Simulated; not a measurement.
# The antisite S_Zn in ZnS (F-43m) at charge 0

One charge state (0) of a antisite in ZnS (F-43m), run in a cell of 54 host atoms with 1 Zn taken out and 1 S put in.

Calculated with an electronic-structure code; plane-wave PAW DFT, r2SCAN; relaxation and single points of a defect supercell.

## (1) Starting point

The cell holds 54 atoms: 26 Zn and 28 S. Cell: a = 11.435 Å, b = 11.435 Å, c = 11.435 Å, α = 60.0°, β = 60.0°, γ = 60.0°. It derives from ZnS (space group F-43m). Nearest the centre at fractional (0.667, 0.333, 0.667): S47 at 0.00 Å, S22 at 2.33 Å, S40 at 2.33 Å, S24 at 2.33 Å, S28 at 2.33 Å, Zn43 at 3.81 Å, Zn35 at 3.81 Å, Zn11 at 3.81 Å.

Known beforehand: the electronic dielectric constant, 6.09, and the static one, 9.21, computed on the host (DFPT, PBEsol, on the r2SCAN cell), and a cell off the functional's own equilibrium shifts the ionic part.

The cell's shortest repeat is 11.4 Å.

## (2) Geometry, r2SCAN

Each atom starts 0.05 Å or so off its site in a random direction: a symmetric start keeps its symmetry, and would miss off-centre moves and Jahn–Teller distortions. Forces are taken at one point at (¼, ¼, ¼).

The input, q0.relax/input.yaml:

```yaml
crystal:
  lattice:
    - [0.0, 8.08548368, 8.08548368]
    - [8.08548368, 0.0, 8.08548368]
    - [8.08548368, 8.08548368, 0.0]
  atoms:
    - { symbol: Zn, position: [0.0, 0.0, 0.0] }
    - { symbol: S, position: [0.25, 0.25, 0.25] }
    - { symbol: Zn, position: [0.0, 0.0, 0.33333333] }
    - { symbol: S, position: [0.25, 0.25, 0.58333333] }
    - { symbol: Zn, position: [0.0, 0.0, 0.66666667] }
    - { symbol: S, position: [0.25, 0.25, 0.91666667] }
    - { symbol: Zn, position: [0.0, 0.33333333, 0.0] }
    - { symbol: S, position: [0.25, 0.58333333, 0.25] }
    - { symbol: Zn, position: [0.0, 0.33333333, 0.33333333] }
    - { symbol: S, position: [0.25, 0.58333333, 0.58333333] }
    - { symbol: Zn, position: [0.0, 0.33333333, 0.66666667] }
    - { symbol: S, position: [0.25, 0.58333333, 0.91666667] }
    - { symbol: Zn, position: [0.0, 0.66666667, 0.0] }
    - { symbol: S, position: [0.25, 0.91666667, 0.25] }
    - { symbol: Zn, position: [0.0, 0.66666667, 0.33333333] }
    - { symbol: S, position: [0.25, 0.91666667, 0.58333333] }
    - { symbol: Zn, position: [0.0, 0.66666667, 0.66666667] }
    - { symbol: S, position: [0.25, 0.91666667, 0.91666667] }
    - { symbol: Zn, position: [0.33333333, 0.0, 0.0] }
    - { symbol: S, position: [0.58333333, 0.25, 0.25] }
    - { symbol: Zn, position: [0.33333333, 0.0, 0.33333333] }
    - { symbol: S, position: [0.58333333, 0.25, 0.58333333] }
    - { symbol: Zn, position: [0.33333333, 0.0, 0.66666667] }
    - { symbol: S, position: [0.58333333, 0.25, 0.91666667] }
    - { symbol: Zn, position: [0.33333333, 0.33333333, 0.0] }
    - { symbol: S, position: [0.58333333, 0.58333333, 0.25] }
    - { symbol: Zn, position: [0.33333333, 0.33333333, 0.33333333] }
    - { symbol: S, position: [0.58333333, 0.58333333, 0.58333333] }
    - { symbol: Zn, position: [0.33333333, 0.33333333, 0.66666667] }
    - { symbol: S, position: [0.58333333, 0.58333333, 0.91666667] }
    - { symbol: Zn, position: [0.33333333, 0.66666667, 0.0] }
    - { symbol: S, position: [0.58333333, 0.91666667, 0.25] }
    - { symbol: Zn, position: [0.33333333, 0.66666667, 0.33333333] }
    - { symbol: S, position: [0.58333333, 0.91666667, 0.58333333] }
    - { symbol: Zn, position: [0.33333333, 0.66666667, 0.66666667] }
    - { symbol: S, position: [0.58333333, 0.91666667, 0.91666667] }
    - { symbol: Zn, position: [0.66666667, 0.0, 0.0] }
    - { symbol: S, position: [0.91666667, 0.25, 0.25] }
    - { symbol: Zn, position: [0.66666667, 0.0, 0.33333333] }
    - { symbol: S, position: [0.91666667, 0.25, 0.58333333] }
    - { symbol: Zn, position: [0.66666667, 0.0, 0.66666667] }
    - { symbol: S, position: [0.91666667, 0.25, 0.91666667] }
    - { symbol: Zn, position: [0.66666667, 0.33333333, 0.0] }
    - { symbol: S, position: [0.91666667, 0.58333333, 0.25] }
    - { symbol: Zn, position: [0.66666667, 0.33333333, 0.33333333] }
    - { symbol: S, position: [0.91666667, 0.58333333, 0.58333333] }
    - { symbol: S, position: [0.66666667, 0.33333333, 0.66666667] }
    - { symbol: S, position: [0.91666667, 0.58333333, 0.91666667] }
    - { symbol: Zn, position: [0.66666667, 0.66666667, 0.0] }
    - { symbol: S, position: [0.91666667, 0.91666667, 0.25] }
    - { symbol: Zn, position: [0.66666667, 0.66666667, 0.33333333] }
    - { symbol: S, position: [0.91666667, 0.91666667, 0.58333333] }
    - { symbol: Zn, position: [0.66666667, 0.66666667, 0.66666667] }
    - { symbol: S, position: [0.91666667, 0.91666667, 0.91666667] }
  host:
    repeats: [3, 3, 3]
    atoms:
      - { symbol: Zn, position: [0.0, 0.0, 0.0] }
      - { symbol: S, position: [0.75, 0.75, 0.75] }
basis:
  ecutwfc: 500
  xc_grid: 2
hamiltonian:
  xc: r2scan
  pseudopotentials: { kind: paw, paw: { folder: soft_1 } }
kpoints:
  mp_grid: { grid: [1, 1, 1], shift: [0.25, 0.25, 0.25] }
scf:
  occupations: { method: fixed }
  max_iter: 100
output:
  forces: true
  charged_corrections:
    epsilon: 6.09
    static_epsilon: 9.21
    defect_position: [0.666667, 0.333333, 0.666667]
relax:
  f_tol: 0.02
  max_steps: 80
  random_displacement: { amplitude: 0.05, seed: 6400 }
checkpoint:
  write: "../q0.relax.run"
  compress: false
  write_wavefunctions: true
  write_every: 100000
```

Started as:

```sh
> dft run input.yaml --threads 4 --pin off --max-ram 15073MiB --backend cpu --events-out ev --progress --plain --runs-dir out
```

Numbers of over 12 decimals in the logs are rounded to 6 here.

Log:

```text
[... repeated set-up lines and file paths are left out, and long positions are rounded to six places ...]
Engine: dft, aarch64-unknown-linux-gnu
Pseudopotentials: kind: paw
Pseudopotential: Zn, paw, valence charge 12, recommended cutoff 500 eV (meta_gga), soft_1/Zn.paw
Pseudopotential: S, paw, valence charge 6, recommended cutoff 500 eV (meta_gga), soft_1/S.paw
Functional definition: r2SCAN
  parameter k0 = 0.174
  parameter k1 = 0.065
  parameter a1 = 4.9479
  exchange = r2scan_x(k0 = k0, k1 = k1, a1 = a1)
  correlation = r2scan_c
Crystal: 54 atoms, lattice volume = 1057.178 Å³
Basis set: ecut = 500 eV, 26813 PW (Γ), exchange–correlation on 180×180×180 points (8 copies of the dense FFT grid, shifted against one another)
Bands: 294, of which v1, the nominal top of the filled ones, is band 240 counted from 1 (239 counted from 0)
Symmetry: 1 space group operations
k-points: 1
Non-local potential: Zn, projectors of the file, l = 0: 2, l = 1: 2, l = 2: 3, l = 3: 1
Non-local potential: S, projectors of the file, l = 0: 2, l = 1: 2, l = 2: 1
PAW form: soft (Blöchl's): semilocal exchange-correlation on the pseudo side does not see the compensation charge
PAW frozen core: Zn, regenerated for the run's functional (the file was generated under x = pbe(κ = 0.804, μ = 0.219515), c = pbe(β = 0.066725))
PAW frozen core: S, regenerated for the run's functional (the file was generated under x = pbe(κ = 0.804, μ = 0.219515), c = pbe(β = 0.066725))
PAW one-centre angular grid: Zn, 590 points (default); XC on 160 Gauss nodes
PAW one-centre angular grid: S, 302 points (default); XC on 160 Gauss nodes
Initial density: superposition of atomic densities (chi_scale 0.1, normalization cell, long waves kept (reshape's long-wave potential 0.30 eV rms))
Initial wavefunctions: pseudopotential atomic-orbital guess
Functional: x = r2scan, c = r2scan; τ floored in thin density (d = 2e-4 eV/Å³)
SCF iter   1: F=—  HF=-111879.010000 eV  |F-HF|=—  |Δ(HF+E_count)|=         —  Δρ=5.82e-2  dr2=4.79e1  dr2_τ=6.83e-1  ethr=3.10e-3  ⟨swp⟩=5.0  Hψ=1073  notcnv=0  defer=50
preconditioner: auto → Resta (q_TF=auto, 2.392 Å⁻¹)  ε∞=5.4  [insulator: Δε(μ)=0.417 eV  Ē_g=11.912 eV  n_scr=258 (ndim 8)  ℏωp=25.0 eV  f_vac=0.000  ε∞_Penn≈5.4]
SCF iter   2: F=—  HF=-111873.868224 eV  |F-HF|=—  |Δ(HF+E_count)|=    5.14e0  Δρ=2.12e-2  dr2=4.29e0  dr2_τ=3.71e-1  ethr=3.10e-3  ⟨swp⟩=5.0  Hψ=568  notcnv=0  defer=52
SCF iter   3: F=—  HF=-111873.635420 eV  |F-HF|=—  |Δ(HF+E_count)|=   2.33e-1  Δρ=1.44e-2  dr2=1.62e0  dr2_τ=2.57e-2  ethr=8.93e-4  ⟨swp⟩=3.0  Hψ=564  notcnv=0  defer=52
SCF iter   4: F=—  HF=-111873.758466 eV  |F-HF|=—  |Δ(HF+E_count)|=   1.23e-1  Δρ=8.63e-3  dr2=7.85e-1  dr2_τ=3.13e-2  ethr=3.37e-4  ⟨swp⟩=3.0  Hψ=488  notcnv=0  defer=52
SCF iter   5: F=—  HF=-111873.757070 eV  |F-HF|=—  |Δ(HF+E_count)|=   1.40e-3  Δρ=1.01e-2  dr2=1.33e0  dr2_τ=3.47e-2  ethr=1.64e-4  ⟨swp⟩=4.0  Hψ=564  notcnv=0  defer=52
SCF iter   6: F=—  HF=-111873.697773 eV  |F-HF|=—  |Δ(HF+E_count)|=   5.93e-2  Δρ=3.77e-3  dr2=1.56e-1  dr2_τ=5.83e-3  ethr=1.64e-4  ⟨swp⟩=2.0  Hψ=247  notcnv=0  defer=52
SCF iter   7: F=—  HF=-111873.723178 eV  |F-HF|=—  |Δ(HF+E_count)|=   2.54e-2  Δρ=4.70e-3  dr2=2.65e-1  dr2_τ=8.73e-3  ethr=3.25e-5  ⟨swp⟩=3.0  Hψ=488  notcnv=0  defer=52
SCF iter   8: F=—  HF=-111873.714138 eV  |F-HF|=—  |Δ(HF+E_count)|=   9.04e-3  Δρ=3.95e-3  dr2=1.80e-1  dr2_τ=1.10e-3  ethr=3.25e-5  ⟨swp⟩=2.0  Hψ=246  notcnv=0  defer=52
SCF iter   9: F=—  HF=-111873.702904 eV  |F-HF|=—  |Δ(HF+E_count)|=   1.12e-2  Δρ=1.40e-3  dr2=2.61e-2  dr2_τ=2.08e-4  ethr=3.25e-5  ⟨swp⟩=2.0  Hψ=246  notcnv=0  defer=51
SCF iter  10: F=—  HF=-111873.703175 eV  |F-HF|=—  |Δ(HF+E_count)|=   2.71e-4  Δρ=2.25e-3  dr2=6.44e-2  dr2_τ=1.54e-3  ethr=5.45e-6  ⟨swp⟩=3.0  Hψ=487  notcnv=0  defer=52  recentre
SCF iter  11: F=—  HF=-111873.702427 eV  |F-HF|=—  |Δ(HF+E_count)|=   7.48e-4  Δρ=1.12e-3  dr2=1.64e-2  dr2_τ=2.05e-4  ethr=5.45e-6  ⟨swp⟩=2.0  Hψ=247  notcnv=0  defer=51
SCF iter  12: F=—  HF=-111873.702166 eV  |F-HF|=—  |Δ(HF+E_count)|=   2.61e-4  Δρ=7.64e-4  dr2=7.28e-3  dr2_τ=1.16e-4  ethr=3.42e-6  ⟨swp⟩=1.0  Hψ=244  notcnv=0  defer=50
SCF iter  13: F=—  HF=-111873.702505 eV  |F-HF|=—  |Δ(HF+E_count)|=   3.39e-4  Δρ=1.69e-4  dr2=3.83e-4  dr2_τ=5.87e-6  ethr=1.52e-6  ⟨swp⟩=1.0  Hψ=294  notcnv=0  defer=50
SCF iter  14: F=—  HF=-111873.702495 eV  |F-HF|=—  |Δ(HF+E_count)|=   1.07e-5  Δρ=5.14e-5  dr2=3.03e-5  dr2_τ=8.59e-7  ethr=7.99e-8  ⟨swp⟩=2.0  Hψ=484  notcnv=0  defer=50
SCF iter  15: F=—  HF=-111873.702504 eV  |F-HF|=—  |Δ(HF+E_count)|=   9.12e-6  Δρ=1.46e-4  dr2=2.88e-4  dr2_τ=6.24e-6  ethr=6.31e-9  ⟨swp⟩=2.0  Hψ=484  notcnv=0  defer=50
SCF iter  16: F=—  HF=-111873.702497 eV  |F-HF|=—  |Δ(HF+E_count)|=   7.17e-6  Δρ=5.48e-5  dr2=3.51e-5  dr2_τ=7.14e-7  ethr=6.31e-9  ⟨swp⟩=2.0  Hψ=484  notcnv=0  defer=50
SCF iter  17: F=-111873.702495 eV  HF=-111873.702495 eV  |F-HF|=6.75e-7  |Δ(HF+E_count)|=   1.14e-6  Δρ=9.52e-6  dr2=1.25e-6  dr2_τ=4.57e-8  ethr=2.08e-9  ⟨swp⟩=3.0  Hψ=995  notcnv=0
SCF 1 converged in 17 iterations: F = -111873.702495 eV  dr2 = 1.25e-6
  greatest PAW one-centre occupation: 0.984 electrons in one spin orbital (limit 2), on the Zn atom at site 50 (counted from 0), in its partial waves of l = 2
relax step   1: F+E_penalty+E_count = -111873.70249480 eV  Δ(F+E_penalty+E_count) = +0.000e0 eV  max|allowed force component| = 3.261e0 eV/Å  Δτ_max = 0.0000 Å  (17 SCF iters, dr2 threshold 1.00e-5 eV, accepted)
[... the SCF cycles and remarks between the steps are left out from here to the last step ...]
relax step   2: F+E_penalty+E_count = -111875.14160311 eV  Δ(F+E_penalty+E_count) = -1.439e0 eV  max|allowed force component| = 3.119e0 eV/Å  Δτ_max = 0.1947 Å  (7 SCF iters, dr2 threshold 1.00e-4 eV, accepted)
relax step   3: F+E_penalty+E_count = -111875.79033516 eV  Δ(F+E_penalty+E_count) = -6.487e-1 eV  max|allowed force component| = 9.554e-1 eV/Å  Δτ_max = 0.1997 Å  (6 SCF iters, dr2 threshold 1.00e-4 eV, accepted)
relax step   4: F+E_penalty+E_count = -111876.02408797 eV  Δ(F+E_penalty+E_count) = -2.338e-1 eV  max|allowed force component| = 4.054e-1 eV/Å  Δτ_max = 0.1565 Å  (6 SCF iters, dr2 threshold 8.57e-5 eV, accepted)
relax step   5: F+E_penalty+E_count = -111876.19243633 eV  Δ(F+E_penalty+E_count) = -1.683e-1 eV  max|allowed force component| = 5.828e-1 eV/Å  Δτ_max = 0.2000 Å  (7 SCF iters, dr2 threshold 1.54e-5 eV, accepted)
relax step   6: F+E_penalty+E_count = -111876.31742580 eV  Δ(F+E_penalty+E_count) = -1.250e-1 eV  max|allowed force component| = 3.920e-1 eV/Å  Δτ_max = 0.1950 Å  (7 SCF iters, dr2 threshold 6.12e-5 eV, accepted)
relax step   7: F+E_penalty+E_count = -111876.44322315 eV  Δ(F+E_penalty+E_count) = -1.258e-1 eV  max|allowed force component| = 3.429e-1 eV/Å  Δτ_max = 0.2000 Å  (7 SCF iters, dr2 threshold 6.95e-5 eV, accepted)
relax step   8: F+E_penalty+E_count = -111876.46693768 eV  Δ(F+E_penalty+E_count) = -2.371e-2 eV  max|allowed force component| = 3.242e-1 eV/Å  Δτ_max = 0.0754 Å  (6 SCF iters, dr2 threshold 5.32e-5 eV, accepted)
relax step   9: F+E_penalty+E_count = -111876.51166932 eV  Δ(F+E_penalty+E_count) = -4.473e-2 eV  max|allowed force component| = 2.347e-1 eV/Å  Δτ_max = 0.1024 Å  (6 SCF iters, dr2 threshold 8.04e-5 eV, accepted)
relax step  10: F+E_penalty+E_count = -111876.54113056 eV  Δ(F+E_penalty+E_count) = -2.946e-2 eV  max|allowed force component| = 2.736e-1 eV/Å  Δτ_max = 0.0827 Å  (6 SCF iters, dr2 threshold 2.89e-5 eV, accepted)
relax step  11: F+E_penalty+E_count = -111876.56997476 eV  Δ(F+E_penalty+E_count) = -2.884e-2 eV  max|allowed force component| = 1.004e-1 eV/Å  Δτ_max = 0.0981 Å  (6 SCF iters, dr2 threshold 3.92e-5 eV, accepted)
relax step  12: F+E_penalty+E_count = -111876.55749684 eV  Δ(F+E_penalty+E_count) = +1.248e-2 eV  max|allowed force component| = 1.427e-1 eV/Å  Δτ_max = 0.2000 Å  (8 SCF iters, dr2 threshold 1.36e-6 eV, rejected (line search))
relax step  13: F+E_penalty+E_count = -111876.57942122 eV  Δ(F+E_penalty+E_count) = -9.446e-3 eV  max|allowed force component| = 5.029e-2 eV/Å  Δτ_max = 0.0700 Å  (9 SCF iters, accepted)
relax step  14: F+E_penalty+E_count = -111876.57956657 eV  Δ(F+E_penalty+E_count) = -1.454e-4 eV  max|allowed force component| = 4.211e-2 eV/Å  Δτ_max = 0.0235 Å  (8 SCF iters, accepted)
relax step  15: F+E_penalty+E_count = -111876.57994631 eV  Δ(F+E_penalty+E_count) = -3.797e-4 eV  max|allowed force component| = 3.441e-2 eV/Å  Δτ_max = 0.0226 Å  (6 SCF iters, dr2 threshold 4.45e-7 eV, accepted)
relax step  16: F+E_penalty+E_count = -111876.57989251 eV  Δ(F+E_penalty+E_count) = +5.381e-5 eV  max|allowed force component| = 5.119e-2 eV/Å  Δτ_max = 0.0159 Å  (6 SCF iters, dr2 threshold 7.91e-7 eV, rejected (line search))
relax step  17: F+E_penalty+E_count = -111876.57994642 eV  Δ(F+E_penalty+E_count) = -1.028e-7 eV  max|allowed force component| = 3.468e-2 eV/Å  Δτ_max = 0.0000 Å  (7 SCF iters, accepted)
relax step  18: F+E_penalty+E_count = -111876.57988544 eV  Δ(F+E_penalty+E_count) = +6.098e-5 eV  max|allowed force component| = 5.140e-2 eV/Å  Δτ_max = 0.0160 Å  (6 SCF iters, dr2 threshold 8.04e-7 eV, rejected (line search))
SCF iter   1: F=—  HF=-111876.579023 eV  |F-HF|=—  |Δ(HF+E_count)|=         —  Δρ=3.17e-4  dr2=7.52e-4  dr2_τ=1.07e-3  ethr=1.68e-6  ⟨swp⟩=5.0  Hψ=668  notcnv=0  defer=52
SCF iter   2: F=—  HF=-111876.579876 eV  |F-HF|=—  |Δ(HF+E_count)|=   8.53e-4  Δρ=1.77e-4  dr2=2.06e-4  dr2_τ=3.65e-6  ethr=1.57e-7  ⟨swp⟩=3.0  Hψ=563  notcnv=0  defer=52
SCF iter   3: F=—  HF=-111876.579865 eV  |F-HF|=—  |Δ(HF+E_count)|=   1.07e-5  Δρ=3.67e-5  dr2=9.49e-6  dr2_τ=8.05e-7  ethr=4.29e-8  ⟨swp⟩=3.0  Hψ=485  notcnv=0  defer=50
SCF iter   4: F=—  HF=-111876.580505 eV  |F-HF|=—  |Δ(HF+E_count)|=   6.40e-4  Δρ=2.38e-5  dr2=3.50e-6  dr2_τ=4.46e-8  ethr=1.98e-9  ⟨swp⟩=2.0  Hψ=484  notcnv=0  defer=50
SCF iter   5: F=—  HF=-111876.580504 eV  |F-HF|=—  |Δ(HF+E_count)|=   1.15e-6  Δρ=7.78e-6  dr2=6.40e-7  dr2_τ=9.56e-9  ethr=7.29e-10  ⟨swp⟩=2.0  Hψ=456  notcnv=0  defer=50
SCF iter   6: F=-111876.580504 eV  HF=-111876.580504 eV  |F-HF|=8.37e-9  |Δ(HF+E_count)|=   9.67e-8  Δρ=2.01e-6  dr2=7.13e-8  dr2_τ=1.83e-9  ethr=2.08e-11  ⟨swp⟩=4.0  Hψ=1236  notcnv=0
SCF 19 converged in 6 iterations: F = -111876.580504 eV  dr2 = 7.13e-8
relax step  19: F+E_penalty+E_count = -111876.58050390 eV  Δ(F+E_penalty+E_count) = -5.575e-4 eV  max|allowed force component| = 5.392e-3 eV/Å  Δτ_max = 0.0076 Å  (6 SCF iters, accepted)
NSCF: frozen V_eff on 1 k-points
the band table was solved once a step of the walk had ended and its energy, with any forces and stress, was formed, with the checks that follow a solve (1292 applications of the Hamiltonian). They found nothing against the state; [...]
iter 1 solved again at ethr=1.49e-11 eV; its pass at ethr=3.10e-3 eV (dr2=7.13e-8 eV) is discarded
SCF iter   1: F=—  HF=-111876.580504 eV  |F-HF|=—  |Δ(HF+E_count)|=         —  Δρ=2.01e-6  dr2=7.12e-8  dr2_τ=1.83e-9  ethr=1.49e-11  ⟨swp⟩=1.0  Hψ=819  notcnv=0
SCF iter   2: F=-111876.580504 eV  HF=-111876.580504 eV  |F-HF|=6.72e-9  |Δ(HF+E_count)|=   1.18e-8  Δρ=1.33e-6  dr2=3.45e-8  dr2_τ=3.16e-10  ethr=1.48e-11  ⟨swp⟩=4.0  Hψ=991  notcnv=0
SCF 20 converged in 2 iterations: F = -111876.580504 eV  dr2 = 3.45e-8
NSCF: frozen V_eff on 1 k-points
the band table was solved once a step of the walk had ended and its energy, with any forces and stress, was formed, with the checks that follow a solve (910 applications of the Hamiltonian). They found nothing against the state; [...]
SCF converged after 2 iterations
Free energy (F): -111876.580504 eV
Harris-Foulkes:  -111876.580504 eV  (|F-HF|=6.72e-9)
Internal energy: -111876.580504 eV  (E = F + TS)
E sigma→0 (E₀):  -111876.580504 eV
Fermi energy:    5.895364 eV
--- Per-component energies (eV) ---
  E_band       = -49.301221
  E_kinetic    = 6767.150305
  E_local      = -59740.486708  (includes V_loc(G=0)·N_el)
  E_nonlocal   = 22452.166951
  E_hartree    = 22873.723693
  E_xc         = -4171.035993
  E_vxc        = -3831.534909  (∫ρ·V_xc dr)
  E_paw        = -67103.211663  (= ΣΔE_a)
  E_vpaw       = -11630.104065  (= ΣTr[D̂ρ^β])
  E_aug_tail   = 0.001847  (compensation charges beyond the density's cutoff)
  E_vtau       = 186.056674  (kinetic-family band-sum trace: ∫τ·v_τ [+ j·A + Jᵃ·Aᵃ] dr)
  E_ewald      = -32947.067429
  E_core_change = -7.821507  (= ΣΔE_core)
  E_smearing   = -0.000000  (= −TS)
  E_closure    = -0.000000  (closes the sum)
  Σ components = -111876.580504   (vs F -111876.580504, Δ=0.00e0)
--- Forces (eV/Å), atoms counted from 1 ---
  atom   1  Zn     0.00041258     0.00183189    -0.00047289
  atom   2  S     -0.00002860    -0.00041448     0.00014590
  [... 8 atoms left out ...]
  atom  11  Zn     0.00127030     0.00062967     0.00060688
  [... 10 atoms left out ...]
  atom  22  S     -0.00012329     0.00135007     0.00016098
  [... 1 atom left out ...]
  atom  24  S     -0.00543207     0.00177055     0.00113110
  atom  25  Zn     0.00109586    -0.00186785    -0.00144947
  [... 2 atoms left out ...]
  atom  28  S     -0.00132200     0.00174770    -0.00064849
  [... 6 atoms left out ...]
  atom  35  Zn     0.00065191    -0.00048718     0.00109298
  [... 4 atoms left out ...]
  atom  40  S     -0.00107125    -0.00228949    -0.00303182
  [... 2 atoms left out ...]
  atom  43  Zn     0.00129122     0.00149563     0.00100324
  [... 3 atoms left out ...]
  atom  47  S     -0.00021718    -0.00115407    -0.00074144
  [... 5 atoms left out ...]
  atom  53  Zn     0.00033618    -0.00109295     0.00022276
  [... 1 atom left out ...]
  max |Σ_I F_I| component: 6.31e-4 eV/Å
--- Band table (eV) ---
  k-point 0: bands = ["-9.5514", "-8.0321", "-7.7542", "-7.5909", [... 286 left out ...] "12.7324", "12.7659", "12.8842", "12.9170"]
--- Relaxed structure (19 steps of the walk, 16 accepted, 0 SCFs on fresh bases) ---
  F+E_penalty+E_count = -111876.58050390 eV   max|allowed force component| = 5.392e-3 eV/Å
  atoms:
    - { symbol: Zn, position: [-0.001789, 0.000384, -0.001667] }
    - { symbol: S, position: [0.251477, 0.252995, 0.251539] }
    [... 8 atoms left out ...]
    - { symbol: Zn, position: [0.002075, 0.335112, 0.660975] }
    [... 10 atoms left out ...]
    - { symbol: S, position: [0.592434, 0.242571, 0.592550] }
    [... 1 atom left out ...]
    - { symbol: S, position: [0.561753, 0.241804, 0.944399] }
    - { symbol: Zn, position: [0.317285, 0.343058, 0.003900] }
    [... 2 atoms left out ...]
    - { symbol: S, position: [0.582678, 0.585146, 0.582831] }
    [... 6 atoms left out ...]
    - { symbol: Zn, position: [0.341998, 0.668730, 0.662129] }
    [... 4 atoms left out ...]
    - { symbol: S, position: [0.944310, 0.241728, 0.561988] }
    [... 2 atoms left out ...]
    - { symbol: Zn, position: [0.660850, 0.335114, 0.002136] }
    [... 3 atoms left out ...]
    - { symbol: S, position: [0.699835, 0.248450, 0.699974] }
    [... 5 atoms left out ...]
    - { symbol: Zn, position: [0.662720, 0.666083, 0.662851] }
    [... 1 atom left out ...]
```

Elapsed: 7.4 min, on 4 threads of Arm Neoverse V2, shared host; peak memory 2.8 GiB.

Relaxation path:

```tsv
step	energy less that of the first step (eV)	largest force component (eV/Å)
1	0.0000	3.2606
2	-1.4391	3.1187
3	-2.0878	0.9554
4	-2.3216	0.4054
5	-2.4899	0.5828
6	-2.6149	0.3920
7	-2.7407	0.3429
8	-2.7644	0.3242
9	-2.8092	0.2347
10	-2.8386	0.2736
11	-2.8675	0.1004
12	-2.8550	0.1427
13	-2.8769	0.0503
14	-2.8771	0.0421
15	-2.8775	0.0344
16	-2.8774	0.0512
17	-2.8775	0.0347
18	-2.8774	0.0514
19	-2.8780	0.0054
```

Relaxation steps 12, 16, 18 were tried and not accepted.

The atoms that moved most (Å, from the sites as typed, ahead of the random displacement, the mean shift of all atoms taken out):

```tsv
atom	dx	dy	dz	length
S47	-0.415	0.531	-0.416	0.792
S24	0.160	0.043	-0.238	0.290
S40	-0.238	0.044	0.159	0.290
Zn25	0.112	-0.105	-0.049	0.161
Zn9	-0.049	-0.104	0.111	0.160
S22	0.016	0.142	0.016	0.143
Zn45	0.020	-0.003	0.103	0.105
Zn29	0.102	-0.004	0.019	0.104
```

The largest force component ends at 0.0054 eV/Å, within the tolerance of 0.02 eV/Å. The energy fell by 2.88 eV, counted from the randomly displaced start.

Neighbours of S47 at the end:

```tsv
atom	distance (Å)
S22	2.167
S24	2.409
S40	2.410
S28	3.145
Zn37	3.236
Zn5	3.237
Zn41	3.329
S54	3.690
```

(Continued in part 2 of 2.)

[Logs are printed without paths, hosts, clocks, repeated set-up lines and the standing remarks that a program may print on its own settings, such as how far it seeks lower states.]

[Hosts, paths, dates, database ids (printed as entryN), source tags and the programs' standing remarks are cut or masked in the printed files.]

[A defect's name tells the site on which it was built; relaxed atoms can leave that site.]

[For some hosts the program warned that the k-mesh of the response run may be too coarse for force constants and the static dielectric constant; such warnings are not shown here.]
